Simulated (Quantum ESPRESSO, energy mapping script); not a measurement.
# Spin model of NiI2 from collinear orders

How strongly do the moments of NiI2 couple under PBE+U (6 eV), QE, GBRV? The plan is to run several orders and fit a Heisenberg model.

Method: PBE with U = 6 eV on Ni d, ortho-atomic projectors; plane waves, U on orthogonalised atomic orbitals unless named otherwise, collinear spin, no spin–orbit coupling, in Quantum ESPRESSO 7.5.

Most raw output is cut from this account.

The database entry behind the starting cell differs from later determinations by our own check (an axis about 0.9 % short against later determinations), so it need not match the best structure at ambient conditions.

## 1. Starting point

The structure is trigonal, space group R-3m (No. 166). Conventional cell: a = 3.892 Å, b = 3.892 Å, c = 19.634 Å, α = 90.00°, β = 90.00°, γ = 120.00°. Ni has 6 I at 2.78 Å nearest. Nearest to I lie 3 Ni at 2.78 Å. Farther neighbours and most contacts between anions are not listed.

A Hubbard U penalises fractional filling of the shell. It raises the cost of virtual hops to the neighbours, so couplings that rest on such hops usually weaken. These runs use Quantum ESPRESSO.

## 2. Order 1: parallel, cell A of 6 atoms

The parallel order is the zero of energy for this cell and mesh.

The potential files are GBRV's for PBE; pw.x takes the functional from them.

File pw.in:

```
&control
  calculation = 'scf'
  prefix = 'pw'
  outdir = './tmp/'
  pseudo_dir = './pseudo/'
  verbosity = 'low'
/
&system
  ibrav = 0
  nat = 6
  ntyp = 2
  ecutwfc = 45
  ecutrho = 360
  nbnd = 47
  occupations = 'smearing'
  smearing = 'fd'
  degauss = 0.00367493
  nspin = 2
  starting_magnetization(1) = 0.1111
/
&electrons
  conv_thr = 1.5e-08
  electron_maxstep = 120
  mixing_beta = 0.3
  mixing_mode = 'plain'
/
ATOMIC_SPECIES
  Ni 58.6934 Ni.upf
  I 126.9045 I.upf
CELL_PARAMETERS angstrom
  -1.94600000 3.37057087 0.00000000
  -5.83800000 -3.37057087 0.00000000
  1.94600000 1.12352362 6.54466667
ATOMIC_POSITIONS crystal
  Ni 0.50000000 0.50000000 0.00000000
  Ni 0.00000000 0.00000000 0.00000000
  I 0.50000000 0.75000000 0.75000000
  I 0.00000000 0.25000000 0.75000000
  I 0.50000000 0.25000000 0.25000000
  I 0.00000000 0.75000000 0.25000000
K_POINTS automatic
  6 4 4 0 0 0
HUBBARD {ortho-atomic}
U Ni-3d 6
```

On the command line:

```sh
$ OMP_NUM_THREADS=1 mpirun -n 8 pw.x -nk 8 -in pw.in > pw.out
```

Run time: 84 s. Hardware: 8 MPI ranks of Arm Neoverse V2, shared host; peak memory 1.9 GiB.

Spin moment in the sphere by atom:

```
atom  spin moment in the sphere (μB)
 Ni1                            1.55
 Ni2                            1.55
  I3                            0.15
  I4                            0.15
  I5                            0.15
  I6                            0.15
```

The run ends ferromagnetic.

## 3. Order 2: compensated +−, cell A of 6 atoms

This order reverses 4 of the 6 neighbours at 3.89 Å, 4 of the 6 neighbours at 6.74 Å and 4 of the 6 neighbours at 6.92 Å, counted for an average magnetic atom.

Changes to pw.in since step 2:

```diff
@@ -10,6 +10,6 @@
   nat = 6
-  ntyp = 2
+  ntyp = 3
   ecutwfc = 45
   ecutrho = 360
-  nbnd = 47
+  nbnd = 45
   occupations = 'smearing'
@@ -19,2 +19,3 @@
   starting_magnetization(1) = 0.1111
+  starting_magnetization(2) = -0.1111
 /
@@ -27,3 +28,4 @@
 ATOMIC_SPECIES
-  Ni 58.6934 Ni.upf
+  Ni1 58.6934 Ni.upf
+  Ni2 58.6934 Ni.upf
   I 126.9045 I.upf
@@ -34,4 +36,4 @@
 ATOMIC_POSITIONS crystal
-  Ni 0.50000000 0.50000000 0.00000000
-  Ni 0.00000000 0.00000000 0.00000000
+  Ni1 0.50000000 0.50000000 0.00000000
+  Ni2 0.00000000 0.00000000 0.00000000
   I 0.50000000 0.75000000 0.75000000
@@ -43,2 +45,3 @@
 HUBBARD {ortho-atomic}
-U Ni-3d 6
+U Ni1-3d 6
+U Ni2-3d 6
```

It took 83 s on 8 MPI ranks; peak memory 2 GiB; 11 min of CPU time.

Spin moment in the sphere by atom:

```
atom  spin moment in the sphere (μB)
 Ni1                            1.56
 Ni2                           -1.56
  I3                           -0.05
  I4                            0.05
  I5                           -0.05
  I6                            0.05
```

The run ends antiferromagnetic, 7.27 meV a magnetic atom above the parallel order of its cell.

## 4. Order 3: parallel, cell B of 9 atoms

A new cell needs its own zero of energy.

File pw.in:

```
&control
  calculation = 'scf'
  prefix = 'pw'
  outdir = './tmp/'
  pseudo_dir = './pseudo/'
  verbosity = 'low'
/
&system
  ibrav = 0
  nat = 9
  ntyp = 2
  ecutwfc = 45
  ecutrho = 360
  nbnd = 68
  occupations = 'smearing'
  smearing = 'fd'
  degauss = 0.00367493
  nspin = 2
  starting_magnetization(1) = 0.1111
/
&electrons
  conv_thr = 2.2e-08
  electron_maxstep = 120
  mixing_beta = 0.3
  mixing_mode = 'plain'
/
ATOMIC_SPECIES
  Ni 58.6934 Ni.upf
  I 126.9045 I.upf
CELL_PARAMETERS angstrom
  -5.83800000 -3.37057087 0.00000000
  -5.83800000 3.37057087 0.00000000
  -1.94600000 -1.12352362 -6.54466667
ATOMIC_POSITIONS crystal
  Ni 0.66666667 0.66666667 0.00000000
  Ni 0.33333333 0.33333333 0.00000000
  Ni 0.00000000 0.00000000 0.00000000
  I 0.91666667 0.66666667 0.25000000
  I 0.58333333 0.33333333 0.25000000
  I 0.25000000 0.00000000 0.25000000
  I 0.41666667 0.66666667 0.75000000
  I 0.08333333 0.33333333 0.75000000
  I 0.75000000 0.00000000 0.75000000
K_POINTS automatic
  4 4 4 0 0 0
HUBBARD {ortho-atomic}
U Ni-3d 6
```

Wall time 2.5 min (8 MPI ranks); peak memory 2.9 GiB.

The run ends ferromagnetic. For each magnetic atom its energy differs from the parallel run of the first cell by -0.88 meV, an error that one common reference would have brought in.

## 5. Uncompensated ++− start in cell B (9 atoms)

This order reverses 4 of the 6 neighbours at 3.89 Å, 0 of the 6 neighbours at 6.74 Å and 2.67 of the 6 neighbours at 6.92 Å, counted for an average magnetic atom.

Changes to pw.in since step 4:

```diff
@@ -10,6 +10,6 @@
   nat = 9
-  ntyp = 2
+  ntyp = 3
   ecutwfc = 45
   ecutrho = 360
-  nbnd = 68
+  nbnd = 66
   occupations = 'smearing'
@@ -19,2 +19,3 @@
   starting_magnetization(1) = 0.1111
+  starting_magnetization(2) = -0.1111
 /
@@ -27,3 +28,4 @@
 ATOMIC_SPECIES
-  Ni 58.6934 Ni.upf
+  Ni1 58.6934 Ni.upf
+  Ni2 58.6934 Ni.upf
   I 126.9045 I.upf
@@ -34,5 +36,5 @@
 ATOMIC_POSITIONS crystal
-  Ni 0.66666667 0.66666667 0.00000000
-  Ni 0.33333333 0.33333333 0.00000000
-  Ni 0.00000000 0.00000000 0.00000000
+  Ni1 0.66666667 0.66666667 0.00000000
+  Ni1 0.33333333 0.33333333 0.00000000
+  Ni2 0.00000000 0.00000000 0.00000000
   I 0.91666667 0.66666667 0.25000000
@@ -46,2 +48,3 @@
 HUBBARD {ortho-atomic}
-U Ni-3d 6
+U Ni1-3d 6
+U Ni2-3d 6
```

Run time: 2.6 min. Hardware: 8 MPI ranks; peak memory 2.9 GiB; 21 min of CPU time.

The run ends ferrimagnetic, 3.79 meV a magnetic atom below the parallel order of its cell.

## 6. Run 5 (parallel; cell C, 6 atoms)

File pw.in:

```
&control
  calculation = 'scf'
  prefix = 'pw'
  outdir = './tmp/'
  pseudo_dir = './pseudo/'
  verbosity = 'low'
/
&system
  ibrav = 0
  nat = 6
  ntyp = 2
  ecutwfc = 45
  ecutrho = 360
  nbnd = 47
  occupations = 'smearing'
  smearing = 'fd'
  degauss = 0.00367493
  nspin = 2
  starting_magnetization(1) = 0.1111
/
&electrons
  conv_thr = 1.5e-08
  electron_maxstep = 120
  mixing_beta = 0.3
  mixing_mode = 'plain'
/
ATOMIC_SPECIES
  Ni 58.6934 Ni.upf
  I 126.9045 I.upf
CELL_PARAMETERS angstrom
  1.94600000 -3.37057087 0.00000000
  3.89200000 0.00000000 0.00000000
  1.94600000 -1.12352362 13.08933333
ATOMIC_POSITIONS crystal
  Ni 0.00000000 0.00000000 0.00000000
  Ni 0.50000000 0.50000000 0.50000000
  I 0.87500000 0.87500000 0.37500000
  I 0.37500000 0.37500000 0.87500000
  I 0.62500000 0.62500000 0.12500000
  I 0.12500000 0.12500000 0.62500000
K_POINTS automatic
  6 6 6 0 0 0
HUBBARD {ortho-atomic}
U Ni-3d 6
```

Run time: 64 s. Hardware: 8 MPI ranks; peak memory 1.9 GiB; 8.6 min of CPU time.

The run ends ferromagnetic. For each magnetic atom its energy differs from the parallel run of the first cell by 1.71 meV, an error that one common reference would have brought in.

## 7. Order 6: compensated +−, cell C of 6 atoms

This order reverses 0 of the 6 neighbours at 3.89 Å, 0 of the 6 neighbours at 6.74 Å and 6 of the 6 neighbours at 6.92 Å, counted for an average magnetic atom.

Changes to pw.in since step 6:

```diff
@@ -10,6 +10,6 @@
   nat = 6
-  ntyp = 2
+  ntyp = 3
   ecutwfc = 45
   ecutrho = 360
-  nbnd = 47
+  nbnd = 45
   occupations = 'smearing'
@@ -19,2 +19,3 @@
   starting_magnetization(1) = 0.1111
+  starting_magnetization(2) = -0.1111
 /
@@ -27,3 +28,4 @@
 ATOMIC_SPECIES
-  Ni 58.6934 Ni.upf
+  Ni1 58.6934 Ni.upf
+  Ni2 58.6934 Ni.upf
   I 126.9045 I.upf
@@ -34,4 +36,4 @@
 ATOMIC_POSITIONS crystal
-  Ni 0.00000000 0.00000000 0.00000000
-  Ni 0.50000000 0.50000000 0.50000000
+  Ni1 0.00000000 0.00000000 0.00000000
+  Ni2 0.50000000 0.50000000 0.50000000
   I 0.87500000 0.87500000 0.37500000
@@ -43,2 +45,3 @@
 HUBBARD {ortho-atomic}
-U Ni-3d 6
+U Ni1-3d 6
+U Ni2-3d 6
```

Elapsed: 72 s, on 8 MPI ranks; peak memory 1.9 GiB; 9.6 min of CPU time.

The run ends antiferromagnetic, 11.06 meV a magnetic atom below the parallel order of its cell.

## 8. Parallel start in cell D (6 atoms)

This run holds the same structure in another cell (b 3.892 → 6.741 Å, c 13.281 → 6.920 Å, α 81.6 → 99.3°, β 81.6 → 106.3°, γ 60.0 → 90.0°).

File pw.in:

```
&control
  calculation = 'scf'
  prefix = 'pw'
  outdir = './tmp/'
  pseudo_dir = './pseudo/'
  verbosity = 'low'
/
&system
  ibrav = 0
  nat = 6
  ntyp = 2
  ecutwfc = 45
  ecutrho = 360
  nbnd = 47
  occupations = 'smearing'
  smearing = 'fd'
  degauss = 0.00367493
  nspin = 2
  starting_magnetization(1) = 0.1111
/
&electrons
  conv_thr = 1.5e-08
  electron_maxstep = 120
  mixing_beta = 0.3
  mixing_mode = 'plain'
/
ATOMIC_SPECIES
  Ni 58.6934 Ni.upf
  I 126.9045 I.upf
CELL_PARAMETERS angstrom
  -3.89200000 0.00000000 0.00000000
  0.00000000 6.74114174 0.00000000
  1.94600000 -1.12352362 -6.54466667
ATOMIC_POSITIONS crystal
  Ni 0.00000000 0.00000000 0.00000000
  Ni 0.50000000 0.50000000 0.00000000
  I 0.62500000 0.87500000 0.25000000
  I 0.12500000 0.37500000 0.25000000
  I 0.87500000 0.62500000 0.75000000
  I 0.37500000 0.12500000 0.75000000
K_POINTS automatic
  6 3 6 0 0 0
HUBBARD {ortho-atomic}
U Ni-3d 6
```

Run time: 81 s. Hardware: 8 MPI ranks; peak memory 1.8 GiB.

The run ends ferromagnetic. For each magnetic atom its energy differs from the parallel run of the first cell by 0.03 meV, an error that one common reference would have brought in.

## 9. Run 8 (compensated +−; cell D, 6 atoms)

This order reverses 4 of the 6 neighbours at 3.89 Å, 4 of the 6 neighbours at 6.74 Å and 2 of the 6 neighbours at 6.92 Å, counted for an average magnetic atom.

Changes to pw.in since step 8:

```diff
@@ -10,6 +10,6 @@
   nat = 6
-  ntyp = 2
+  ntyp = 3
   ecutwfc = 45
   ecutrho = 360
-  nbnd = 47
+  nbnd = 45
   occupations = 'smearing'
@@ -19,2 +19,3 @@
   starting_magnetization(1) = 0.1111
+  starting_magnetization(2) = -0.1111
 /
@@ -27,3 +28,4 @@
 ATOMIC_SPECIES
-  Ni 58.6934 Ni.upf
+  Ni1 58.6934 Ni.upf
+  Ni2 58.6934 Ni.upf
   I 126.9045 I.upf
@@ -34,4 +36,4 @@
 ATOMIC_POSITIONS crystal
-  Ni 0.00000000 0.00000000 0.00000000
-  Ni 0.50000000 0.50000000 0.00000000
+  Ni1 0.00000000 0.00000000 0.00000000
+  Ni2 0.50000000 0.50000000 0.00000000
   I 0.62500000 0.87500000 0.25000000
@@ -43,2 +45,3 @@
 HUBBARD {ortho-atomic}
-U Ni-3d 6
+U Ni1-3d 6
+U Ni2-3d 6
```

Run time: 88 s. Hardware: 8 MPI ranks; peak memory 1.9 GiB.

The run ends antiferromagnetic, 0.02 meV a magnetic atom above the parallel order of its cell.

## 10. Order 9: parallel, cell E of 9 atoms

File pw.in:

```
&control
  calculation = 'scf'
  prefix = 'pw'
  outdir = './tmp/'
  pseudo_dir = './pseudo/'
  verbosity = 'low'
/
&system
  ibrav = 0
  nat = 9
  ntyp = 2
  ecutwfc = 45
  ecutrho = 360
  nbnd = 68
  occupations = 'smearing'
  smearing = 'fd'
  degauss = 0.00367493
  nspin = 2
  starting_magnetization(1) = 0.1111
/
&electrons
  conv_thr = 2.2e-08
  electron_maxstep = 120
  mixing_beta = 0.3
  mixing_mode = 'plain'
/
ATOMIC_SPECIES
  Ni 58.6934 Ni.upf
  I 126.9045 I.upf
CELL_PARAMETERS angstrom
  1.94600000 -3.37057087 0.00000000
  -3.89200000 0.00000000 0.00000000
  0.00000000 0.00000000 -19.63400000
ATOMIC_POSITIONS crystal
  Ni 0.66666667 0.33333333 0.66666667
  Ni 0.33333333 0.66666667 0.33333333
  Ni 0.00000000 0.00000000 0.00000000
  I 0.66666667 0.33333333 0.41666667
  I 0.33333333 0.66666667 0.08333333
  I 0.00000000 0.00000000 0.75000000
  I 0.66666667 0.33333333 0.91666667
  I 0.33333333 0.66666667 0.58333333
  I 0.00000000 0.00000000 0.25000000
K_POINTS automatic
  6 6 2 0 0 0
HUBBARD {ortho-atomic}
U Ni-3d 6
```

It took 1.9 min on 8 MPI ranks; peak memory 2.5 GiB.

The run ends ferromagnetic. For each magnetic atom its energy differs from the parallel run of the first cell by 1.70 meV, an error that one common reference would have brought in.

## 11. Run 10 (uncompensated ++−; cell E, 9 atoms)

This order reverses 0 of the 6 neighbours at 3.89 Å, 0 of the 6 neighbours at 6.74 Å and 4 of the 6 neighbours at 6.92 Å, counted for an average magnetic atom.

Changes to pw.in since step 10:

```diff
@@ -10,6 +10,6 @@
   nat = 9
-  ntyp = 2
+  ntyp = 3
   ecutwfc = 45
   ecutrho = 360
-  nbnd = 68
+  nbnd = 66
   occupations = 'smearing'
@@ -19,2 +19,3 @@
   starting_magnetization(1) = 0.1111
+  starting_magnetization(2) = -0.1111
 /
@@ -27,3 +28,4 @@
 ATOMIC_SPECIES
-  Ni 58.6934 Ni.upf
+  Ni1 58.6934 Ni.upf
+  Ni2 58.6934 Ni.upf
   I 126.9045 I.upf
@@ -34,5 +36,5 @@
 ATOMIC_POSITIONS crystal
-  Ni 0.66666667 0.33333333 0.66666667
-  Ni 0.33333333 0.66666667 0.33333333
-  Ni 0.00000000 0.00000000 0.00000000
+  Ni1 0.66666667 0.33333333 0.66666667
+  Ni1 0.33333333 0.66666667 0.33333333
+  Ni2 0.00000000 0.00000000 0.00000000
   I 0.66666667 0.33333333 0.41666667
@@ -46,2 +48,3 @@
 HUBBARD {ortho-atomic}
-U Ni-3d 6
+U Ni1-3d 6
+U Ni2-3d 6
```

Run time: 1.7 min. Hardware: 8 MPI ranks; peak memory 2.4 GiB; 14 min of CPU time.

The run ends ferrimagnetic, 7.45 meV a magnetic atom below the parallel order of its cell.

## 12. The fit

Each energy difference is a sum of couplings weighted by the pairs that the order reverses. A few near shells are fitted to the differences by least squares. Energies are those extrapolated to zero occupation width, not the free energies F.

Energies from the parallel order of the same cell:

```
                      order  atoms  energy (meV a magnetic atom)  moments (μB)  moments kept as typed  opposed neighbours at 3.89, 6.74, 6.92 Å
         parallel in cell A      6                          0.00          1.55                    yes                                   0, 0, 0
   compensated +− in cell A      6                          7.27          1.56                    yes                                   4, 4, 4
         parallel in cell B      9                          0.00          1.55                    yes                                   0, 0, 0
uncompensated ++− in cell B      9                         -3.79          1.54                    yes                                4, 0, 2.67
         parallel in cell C      6                          0.00          1.55                    yes                                   0, 0, 0
   compensated +− in cell C      6                        -11.06          1.54                    yes                                   0, 0, 6
         parallel in cell D      6                          0.00          1.55                    yes                                   0, 0, 0
   compensated +− in cell D      6                          0.02          1.55                    yes                                   4, 4, 2
         parallel in cell E      9                          0.00          1.55                    yes                                   0, 0, 0
uncompensated ++− in cell E      9                         -7.45  1.54 to 1.55                    yes                                   0, 0, 4
```

Fitted to E = −Σ J e·e over ordered pairs of unit vectors (J > 0 favours parallel moments):

```
 pair  distance (Å)  neighbours  J (meV)
Ni–Ni          3.89           6    0.142
Ni–Ni          6.74           6     1.01
Ni–Ni          6.92           6   -0.240
Ni–Ni          7.94           6   -0.684
```

These orders cannot tell some unfitted shells from fitted ones: the value at 3.89 Å holds J(3.89) + J(7.78), the value at 6.74 Å holds J(6.74) − J(7.78) and the value at 6.92 Å holds J(6.92) + 2 J(8.84); other unfitted shells add to the values wholly or in part. No temperature is drawn.

The script's first fit left out a shell that the energies need; these couplings were computed anew from the same energies.

Limits of this fit: the parallel runs differ by 2.6 meV between cells, so mesh or basis is not converged.

## 13. Outcome

| Quantity | Value |
| --- | --- |
| lowest order tried | compensated +− in cell C |
| largest fitted value (a combination of shells), Ni–Ni at 6.74 Å | 1.01 meV |

**Reading.** Of the orders tried, NiI2 prefers the order “compensated +− in cell C” under PBE+U (6 eV), QE, GBRV, with 0 of 6 neighbours at 3.89 Å, 0 of 6 neighbours at 6.74 Å and 6 of 6 neighbours at 6.92 Å opposed. The largest fitted value is 1.0 meV, at 6.74 Å. It is a combination of shells that these orders cannot split, so neither its size nor its sign can be laid on that pair alone. The orders also reverse pairs at 7.78 and 8.84 Å, which are not fitted, so the fitted values hold their part too. The 5 differences hold only 4 independent equations for a pair model, so the fit of 4 couplings has none to spare and its small miss tests the pair form alone. In the fitted orders moments change by up to 0.76 % against the parallel run of the same cell, so their size stays put. With a near shell that the orders cannot separate, no temperature is given. The fit is in doubt: the parallel runs differ by 2.6 meV between cells, so mesh or basis is not converged. The couplings are then rough, the small ones most of all.

[Logs and program files are shortened in this print: banners, set-up blocks, solver, clock and traceback lines can be left out without a mark of their own.]

[Logs are printed without paths, hosts, clocks, repeated set-up lines and the standing remarks that a program may print on its own settings, such as how far it seeks lower states.]

[Hosts, paths, dates, database ids (printed as entryN), source tags and the programs' standing remarks are cut or masked in the printed files.]

[Where a cell is said to come from a database of computed structures, the database is the Materials Project.]
